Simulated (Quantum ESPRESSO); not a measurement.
# Angle-resolved view of trilayer ABC graphene, part 6 of 7

Aim: the bands that angle-resolved photoemission would see on trilayer ABC graphene, and the vacuum level.

What experiments report for this system:
- Work function, 3 ML region: 4.45 eV (threshold X-PEEM, erfc fit, Schottky corrected; furnace (CCS) grown on 6H-SiC(000-1), 3 ML region; local micron-scale region on SiC; graphene electron-doped by interface charge transfer; Schottky-corrected threshold). “Microscopic correlation between chemical and electronic states in epitaxial graphene on SiC(000-1)”, 2011, arxiv:1104.1359.

Quantum ESPRESSO 7.5; DFT, PBEsol, plane waves, ultrasoft GBRV pseudopotentials, scalar-relativistic.

So far, work function, upper face (eV): step 5 (planar potential and vacuum level) 4.34.

## (8) Constant-energy maps

The bands are solved at chosen points on the fixed potential, and their plane-wave coefficients give each state's share by layer.

bands.in reads:

```
&control
  calculation = 'bands'
  prefix = 'pes'
  outdir = './tmp'
  pseudo_dir = './pp'
  verbosity = 'high'
/
&system
  ibrav = 0
  nat = 6
  ntyp = 1
  ecutwfc = 40.0
  ecutrho = 200.0
  occupations = 'smearing'
  nbnd = 20
  smearing = 'fd'
  degauss = 0.00367
/
&electrons
  conv_thr = 6e-09
  mixing_beta = 0.3
  electron_maxstep = 120
  mixing_mode = 'local-TF'
  diago_full_acc = .true.
/
ATOMIC_SPECIES
C 12.0110 c_pbesol_v1.2.uspp.F.UPF
CELL_PARAMETERS angstrom
 2.456057480 0.000000000 0.000000000
 -1.228028740 2.127007180 0.000000000
 0.000000000 0.000000000 21.747576000
ATOMIC_POSITIONS crystal
C 0.000000000 0.000000000 0.653904770
C 0.333333330 0.666666670 0.653880400
C 0.333333330 0.666666670 0.500026090
C 0.666666670 0.333333330 0.499973910
C 0.666666670 0.333333330 0.346119600
C 0.000000000 0.000000000 0.346095230
K_POINTS crystal
170
 0.28427370 -0.26197370 0.00000000 1
 0.34391750 -0.29179570 0.00000000 1
 0.40356140 -0.32161760 0.00000000 1
 0.46320520 -0.35143950 0.00000000 1
 -0.47715090 -0.38126150 0.00000000 1
 -0.41750700 -0.41108340 0.00000000 1
 ! [... 162 more points ...]
 -0.05964390 0.02982190 0.00000000 1
 0.00000000 0.00000000 0.00000000 1
```

On the command line:

```sh
> OMP_NUM_THREADS=1 mpirun -n 8 pw.x -nk 8 -in bands.in > bands.out
```

What it wrote:

```text
[banner, memory and clock lines left out]
Program PWSCF v.7.5 starts

          URL

     Atomic positions and unit cell read from directory:
     ./tmp/pes.save/

     Message from routine setup:
     using ibrav=0 with symmetry is DISCOURAGED, use correct ibrav instead

     G-vector sticks info

     bravais-lattice index     =            0
     lattice parameter (alat)  =       4.6413  a.u.
     unit-cell volume          =     766.6814 (a.u.)^3
     number of atoms/cell      =            6
     number of atomic types    =            1
     number of electrons       =        24.00
     number of Kohn-Sham states=           20
     kinetic-energy cutoff     =      40.0000  Ry
     charge density cutoff     =     200.0000  Ry
     Exchange-correlation= SLA  PW   PSX  PSC
                           (   1   4  10   8   0   0   0)

     celldm(1)=   4.641276  celldm(2)=   0.000000  celldm(3)=   0.000000
     celldm(4)=   0.000000  celldm(5)=   0.000000  celldm(6)=   0.000000

     crystal axes: (cart. coord. in units of alat)
               a(1) = (   1.000000   0.000000   0.000000 )
               a(2) = (  -0.500000   0.866025   0.000000 )
               a(3) = (   0.000000   0.000000   8.854669 )

     reciprocal axes: (cart. coord. in units 2 pi/alat)
               b(1) = (  1.000000  0.577351 -0.000000 )
               b(2) = (  0.000000  1.154701  0.000000 )
               b(3) = (  0.000000 -0.000000  0.112935 )

     PseudoPot. # 1 for C  read from file:
     ./pp/c_pbesol_v1.2.uspp.F.UPF
     Pseudo is Ultrasoft + core correction, Zval =  4.0
     Generated by new atomic code, or converted to UPF format
     Using radial grid of  721 points,  4 beta functions with:
                l(1) =   0
                l(2) =   0
                l(3) =   1
                l(4) =   1
     Q(r) pseudized with  8 coefficients,  rinner =    1.100   1.100   1.100

     atomic species   valence    mass     pseudopotential
     C                 4.00    12.01100     C ( 1.00)

     12 Sym. Ops., with inversion, found

                                    s                        frac. trans.

      isym =  1     identity

 cryst.   s( 1) = (     1          0          0      )
                  (     0          1          0      )
                  (     0          0          1      )

 cart.    s( 1) = (  1.0000000 -0.0000000  0.0000000 )
                  (  0.0000000  1.0000000  0.0000000 )
                  (  0.0000000  0.0000000  1.0000000 )

      isym =  2     180 deg rotation - cart. axis [1,0,0]

 cryst.   s( 2) = (     1          0          0      )
                  (    -1         -1          0      )
                  (     0          0         -1      )

 cart.    s( 2) = (  1.0000000  0.0000000  0.0000000 )
                  (  0.0000000 -1.0000000  0.0000000 )
                  (  0.0000000  0.0000000 -1.0000000 )

      isym =  3     120 deg rotation - cryst. axis [0,0,1]

 cryst.   s( 3) = (     0          1          0      )
                  (    -1         -1          0      )
                  (     0          0          1      )

 cart.    s( 3) = ( -0.5000000 -0.8660258  0.0000000 )
                  (  0.8660250 -0.5000000  0.0000000 )
                  (  0.0000000  0.0000000  1.0000000 )

      isym =  4     120 deg rotation - cryst. axis [0,0,-1]

 cryst.   s( 4) = (    -1         -1          0      )
                  (     1          0          0      )
                  (     0          0          1      )

 cart.    s( 4) = ( -0.5000000  0.8660258  0.0000000 )
                  ( -0.8660250 -0.5000000  0.0000000 )
                  (  0.0000000  0.0000000  1.0000000 )

      isym =  5     180 deg rotation - cryst. axis [0,1,0]

 cryst.   s( 5) = (    -1         -1          0      )
[...]
cart.    s( 5) = ( -0.5000000 -0.8660258  0.0000000 )
[...]
isym =  6     180 deg rotation - cryst. axis [1,1,0]

 cryst.   s( 6) = (     0          1          0      )
[...]
cart.    s( 6) = ( -0.5000000  0.8660258  0.0000000 )
[...]
isym =  7     inversion

 cryst.   s( 7) = (    -1          0          0      )
[...]
cart.    s( 7) = ( -1.0000000  0.0000000  0.0000000 )
[...]
isym =  8     inv. 180 deg rotation - cart. axis [1,0,0]

 cryst.   s( 8) = (    -1          0          0      )
[...]
cart.    s( 8) = ( -1.0000000 -0.0000000  0.0000000 )
[...]
isym =  9     inv. 120 deg rotation - cryst. axis [0,0,1]

 cryst.   s( 9) = (     0         -1          0      )
[...]
cart.    s( 9) = (  0.5000000  0.8660258  0.0000000 )
[...]
isym = 10     inv. 120 deg rotation - cryst. axis [0,0,-1]

 cryst.   s(10) = (     1          1          0      )
[...]
cart.    s(10) = (  0.5000000 -0.8660258  0.0000000 )
[...]
isym = 11     inv. 180 deg rotation - cryst. axis [0,1,0]

 cryst.   s(11) = (     1          1          0      )
                  (     0         -1          0      )
                  (     0          0          1      )

 cart.    s(11) = (  0.5000000  0.8660258  0.0000000 )
                  (  0.8660250 -0.5000000  0.0000000 )
                  (  0.0000000  0.0000000  1.0000000 )

      isym = 12     inv. 180 deg rotation - cryst. axis [1,1,0]

 cryst.   s(12) = (     0         -1          0      )
                  (    -1          0          0      )
                  (     0          0          1      )

 cart.    s(12) = (  0.5000000 -0.8660258  0.0000000 )
                  ( -0.8660250 -0.5000000  0.0000000 )
                  (  0.0000000  0.0000000  1.0000000 )

   Cartesian axes

     site n.     atom                  positions (alat units)
         1        C      tau(   1) = (   0.0000000   0.0000000   5.7901103  )
         2        C      tau(   2) = (  -0.0000000   0.5773500   5.7898945  )
         3        C      tau(   3) = (  -0.0000000   0.5773500   4.4275655  )
         4        C      tau(   4) = (   0.5000000   0.2886750   4.4271035  )
         5        C      tau(   5) = (   0.5000000   0.2886750   3.0647745  )
         6        C      tau(   6) = (   0.0000000   0.0000000   3.0645587  )

   Crystallographic axes

     site n.     atom                  positions (cryst. coord.)
         1        C      tau(   1) = (  0.0000000  0.0000000  0.6539048  )
         2        C      tau(   2) = (  0.3333333  0.6666667  0.6538804  )
         3        C      tau(   3) = (  0.3333333  0.6666667  0.5000261  )
         4        C      tau(   4) = (  0.6666667  0.3333333  0.4999739  )
[...]
-16.9601 -16.8619 -16.7620  -7.1211  -7.0819  -7.0415  -5.3470  -4.7214
    -4.3834  -4.3659  -4.3469  -4.0338   6.8049   7.0529   7.3520   7.5733
     7.7475   7.8449   8.7521   8.9076

          k = 0.3439-0.1384 0.0000 (  3274 PWs)   bands (ev):

   -16.3039 -16.2100 -16.1144  -8.3041  -8.2585  -8.2118  -4.9520  -4.9323
    -4.9110  -4.5784  -3.9778  -3.3228   5.9629   6.2669   6.5810   7.6915
     8.0194   8.6267   8.9476   9.0895

          k = 0.4036-0.1384 0.0000 (  3284 PWs)   bands (ev):

   -15.5334 -15.4445 -15.3542  -9.4350  -9.3835  -9.3308  -5.5753  -5.5522
    -5.5278  -3.6975  -3.1337  -2.5272   4.6674   4.9944   5.3354   8.7220
     9.0262   9.2172   9.3550   9.4534

          k = 0.4632-0.1384 0.0000 (  3287 PWs)   bands (ev):

   -14.6587 -14.5760 -14.4920 -10.4830 -10.4266 -10.3689  -6.2206  -6.1934
    -6.1651  -2.7399  -2.2348  -1.7059   3.5042   3.8236   4.1664   9.6015
     9.7183   9.8628  10.0420  10.3024

          k =-0.4772-0.7157 0.0000 (  3264 PWs)   bands (ev):

   -13.7081 -13.6344 -13.5597 -11.4091 -11.3512 -11.2917  -6.8549  -6.8237
    -6.7912  -1.7875  -1.3886  -0.9920   2.6208   2.8743   3.1590  10.1818
    10.3521  10.5359  11.2690  11.5621

          k =-0.4175-0.7157 0.0000 (  3250 PWs)   bands (ev):

   -12.9013 -12.8619 -12.8198 -11.9509 -11.9196 -11.8923  -7.4462  -7.4112
    -7.3749  -1.1077  -0.8680  -0.5900   2.2392   2.4247   2.5001  10.8712
    11.0618  11.2922  12.2397  12.4966

          k =-0.3579-0.7157 0.0000 (  3253 PWs)   bands (ev):

   -13.2673 -13.1979 -13.1276 -11.2759 -11.2226 -11.1677  -7.9548  -7.9176
    -7.8791  -1.2676  -0.8909  -0.5163   2.3671   2.5373   2.7740  11.5427
    11.6622  11.7557  12.0197  12.0512

          k =-0.2982-0.7157 0.0000 (  3243 PWs)   bands (ev):

   -13.8720 -13.7951 -13.7169 -10.2412 -10.1980 -10.1543  -8.2833  -8.2512
    -8.2177  -1.8160  -1.3410  -0.8445   2.9253   3.1525   3.3923  10.9855
    11.1182  11.4927  11.9752  12.3414

          k =-0.2386 0.4390 0.0000 (  3269 PWs)   bands (ev):

[...]
10.5243  11.0860  11.7254  11.9401

          k =-0.1789 0.4390 0.0000 (  3282 PWs)   bands (ev):

[...]
10.0185  10.6454  11.2079  11.3867

          k =-0.1193 0.4390 0.0000 (  3284 PWs)   bands (ev):

[...]
9.6125   9.8556  10.0091  10.1148

          k =-0.0596 0.4390 0.0000 (  3277 PWs)   bands (ev):

[...]
8.8861   9.0266   9.2100   9.4517

          k = 0.0000 0.4390 0.0000 (  3284 PWs)   bands (ev):

[...]
8.5494   8.6816   9.0599   9.3653

          k = 0.2843-0.0787 0.0000 (  3290 PWs)   bands (ev):

[...]
8.1243   8.3491   8.5640   8.8062

          k = 0.3439-0.0787 0.0000 (  3276 PWs)   bands (ev):

[...]
7.7091   8.3389   9.3208   9.6367

          k = 0.4036-0.0787 0.0000 (  3284 PWs)   bands (ev):

[...]
8.7535   9.3913  10.1873  10.3504

          k = 0.4632-0.0787 0.0000 (  3278 PWs)   bands (ev):

[...]
k =-0.4772-0.6561 0.0000 (  3251 PWs)   bands (ev):

[...]
k =-0.4175-0.6561 0.0000 (  3251 PWs)   bands (ev):

[...]
k =-0.3579-0.6561 0.0000 (  3237 PWs)   bands (ev):

[...]
k =-0.2982-0.6561 0.0000 (  3241 PWs)   bands (ev):

[...]
k =-0.2386-0.6561 0.0000 (  3238 PWs)   bands (ev):

[...]
k =-0.1789-0.6561 0.0000 (  3254 PWs)   bands (ev):

[...]
k =-0.1193 0.4986 0.0000 (  3272 PWs)   bands (ev):

[...]
k =-0.0596 0.4986 0.0000 (  3285 PWs)   bands (ev):

[...]
k = 0.0000 0.4986 0.0000 (  3284 PWs)   bands (ev):

[...]
k = 0.2843-0.0191 0.0000 (  3291 PWs)   bands (ev):

[...]
k = 0.3439-0.0191 0.0000 (  3279 PWs)   bands (ev):

[...]
k = 0.4036-0.0191 0.0000 (  3281 PWs)   bands (ev):

[...]
k = 0.4632-0.0191 0.0000 (  3279 PWs)   bands (ev):

[...]
k =-0.4772-0.5964 0.0000 (  3250 PWs)   bands (ev):

[...]
k =-0.4175-0.5964 0.0000 (  3238 PWs)   bands (ev):

[...]
k =-0.3579-0.5964 0.0000 (  3225 PWs)   bands (ev):

[...]
k =-0.2982-0.5964 0.0000 (  3223 PWs)   bands (ev):

[...]
k =-0.2386-0.5964 0.0000 (  3239 PWs)   bands (ev):

[...]
k =-0.1789-0.5964 0.0000 (  3250 PWs)   bands (ev):

[...]
k = 0.0000 0.5583 0.0000 (  3294 PWs)   bands (ev):

[...]
k = 0.2843 0.0406 0.0000 (  3289 PWs)   bands (ev):

[...]
k = 0.3439 0.0406 0.0000 (  3278 PWs)   bands (ev):

[...]
k = 0.4036 0.0406 0.0000 (  3278 PWs)   bands (ev):

[...]
k = 0.4632 0.0406 0.0000 (  3274 PWs)   bands (ev):

[...]
k = 0.0000-0.5368 0.0000 (  3270 PWs)   bands (ev):

[...]
k =-0.2843 0.0406 0.0000 (  3289 PWs)   bands (ev):

[...]
k = 0.2843 0.1002 0.0000 (  3296 PWs)   bands (ev):

[...]
k = 0.3439 0.1002 0.0000 (  3276 PWs)   bands (ev):

[...]
k = 0.4036 0.1002 0.0000 (  3280 PWs)   bands (ev):

[...]
k = 0.4632 0.1002 0.0000 (  3278 PWs)   bands (ev):

[...]
k = 0.0000-0.4772 0.0000 (  3286 PWs)   bands (ev):

[...]
k = 0.2843 0.1598 0.0000 (  3288 PWs)   bands (ev):

[...]
k = 0.3439 0.1598 0.0000 (  3268 PWs)   bands (ev):

[...]
k = 0.4036 0.1598 0.0000 (  3277 PWs)   bands (ev):

[...]
k = 0.4632 0.1598 0.0000 (  3283 PWs)   bands (ev):

[...]
k =-0.4772-0.4175 0.0000 (  3268 PWs)   bands (ev):

[...]
k =-0.4175-0.4175 0.0000 (  3248 PWs)   bands (ev):

[...]
k =-0.3579-0.4175 0.0000 (  3256 PWs)   bands (ev):

[...]
k =-0.2982-0.4175 0.0000 (  3248 PWs)   bands (ev):

[...]
k =-0.2386-0.4175 0.0000 (  3281 PWs)   bands (ev):

[...]
10.1416  10.7588  11.4013  11.8202

          k =-0.1789-0.4175 0.0000 (  3276 PWs)   bands (ev):

[...]
9.6045  10.2456  10.9695  11.3031

          k =-0.1193-0.4175 0.0000 (  3284 PWs)   bands (ev):

[...]
9.2082   9.8056   9.9146  10.0678

          k =-0.0596-0.4175 0.0000 (  3280 PWs)   bands (ev):

[...]
8.8299   8.9653   9.0874   9.1657

          k = 0.0000-0.4175 0.0000 (  3274 PWs)   bands (ev):

   -15.6648 -15.5751 -15.4838  -9.4790  -9.4262  -9.3722  -5.0579  -5.0392
    -5.0192  -3.8546  -3.2866  -2.6749   4.7413   5.0945   5.4618   8.4557
     8.4951   8.6609   8.8103   8.9565

          k = 0.2843 0.2195 0.0000 (  3270 PWs)   bands (ev):

   -16.4512 -16.3562 -16.2597  -8.0518  -8.0076  -7.9623  -4.8400  -4.8207
    -4.7999  -4.7494  -4.1428  -3.4798   6.2456   6.5409   6.8471   7.4942
     7.8234   8.4344   8.9340   9.0744

          k = 0.3439 0.2195 0.0000 (  3270 PWs)   bands (ev):

   -15.8003 -15.7096 -15.6175  -9.2514  -9.1999  -9.1472  -5.0280  -5.0094
    -4.9890  -4.0058  -3.4301  -2.8080   4.9794   5.3254   5.6843   8.3327
     8.5286   8.6678   8.7925   8.8608

          k = 0.4036 0.2195 0.0000 (  3281 PWs)   bands (ev):

   -15.0381 -14.9527 -14.8659 -10.4003 -10.3428 -10.2841  -5.2706  -5.2516
    -5.2310  -3.1740  -2.6492  -2.0957   3.7875   4.1534   4.5380   8.4090
     8.5380   8.6742   9.4564   9.7917

          k = 0.4632 0.2195 0.0000 (  3286 PWs)   bands (ev):

[... further rows ...]
```

Wall time 19 s (8 MPI ranks of Arm Neoverse V2, shared host); 2.5 min of CPU time.

A(k, E = +0.00 eV), top over kx and ky. Zero: Fermi level; centre [0, 0, 0]; axes [1, 0, 0], [0, 1, 0].

Ten even steps from '_' (0.00 eV⁻¹) to '@' (2.12 eV⁻¹):
```
__________________________________________________
__________________________________________________
____________::..__________________..::____________
____________..______________________..____________
__________________________________________________
__________________________________________________
__________________________________________________
__________________________________________________
__________________________________________________
__________________________________________________
__________________________________________________
__________________________________________________
..@@__________________________________________@@..
__________________________________________________
__________________________________________________
__________________________________________________
__________________________________________________
__________________________________________________
__________________________________________________
__________________________________________________
__________________________________________________
____________..______________________..____________
____________::..__________________..::____________
__________________________________________________
__________________________________________________
```
Columns: kx (Å⁻¹) from -1.83 to 1.83; rows upwards: ky (Å⁻¹) from -1.83 to 1.83.

A(k, E = -0.50 eV), top over kx and ky. Zero: Fermi level; centre [0, 0, 0]; axes [1, 0, 0], [0, 1, 0].

Ten even steps from '0' (0.00 eV⁻¹) to '9' (1.31 eV⁻¹):
```
0000000000000000000000000
0000001000000000001000000
0000009700000000079000000
0000007600000000067000000
0000000000000000000000000
0000000000000000000000000
0000000000000000000000000
0000000000000000000000000
0000000000000000000000000
0000000000000000000000000
0000000000000000000000000
1510000000000000000000151
7720000000000000000000277
1510000000000000000000151
0000000000000000000000000
0000000000000000000000000
0000000000000000000000000
0000000000000000000000000
0000000000000000000000000
0000000000000000000000000
0000000000000000000000000
0000007600000000067000000
0000009700000000079000000
0000001000000000001000000
0000000000000000000000000
```
Columns: kx (Å⁻¹) from -1.83 to 1.83; rows upwards: ky (Å⁻¹) from -1.83 to 1.83.

Levels are drawn here with a half width of 0.15 eV, so heights of A(k,E) don't compare between steps with other widths.

In the map at +0.00 eV the intensity peaks 1.68 Å⁻¹ from the map's centre (the map runs past the first zone), and 0 % of the points pass 30 % of that peak; the grid step of 0.15 Å⁻¹ is coarse against sharp contours.

(Continued in part 7 of 7.)

[Logs are printed without paths, hosts, clocks, repeated set-up lines and the standing remarks that a program may print on its own settings, such as how far it seeks lower states.]

[Hosts, paths, dates, database ids (printed as entryN), source tags and the programs' standing remarks are cut or masked in the printed files.]

[Maps of the electrostatic potential energy from the unnamed code leave out the sawtooth potential of an applied field or a dipole correction, so their vacuum need not be flat; work functions include it.]
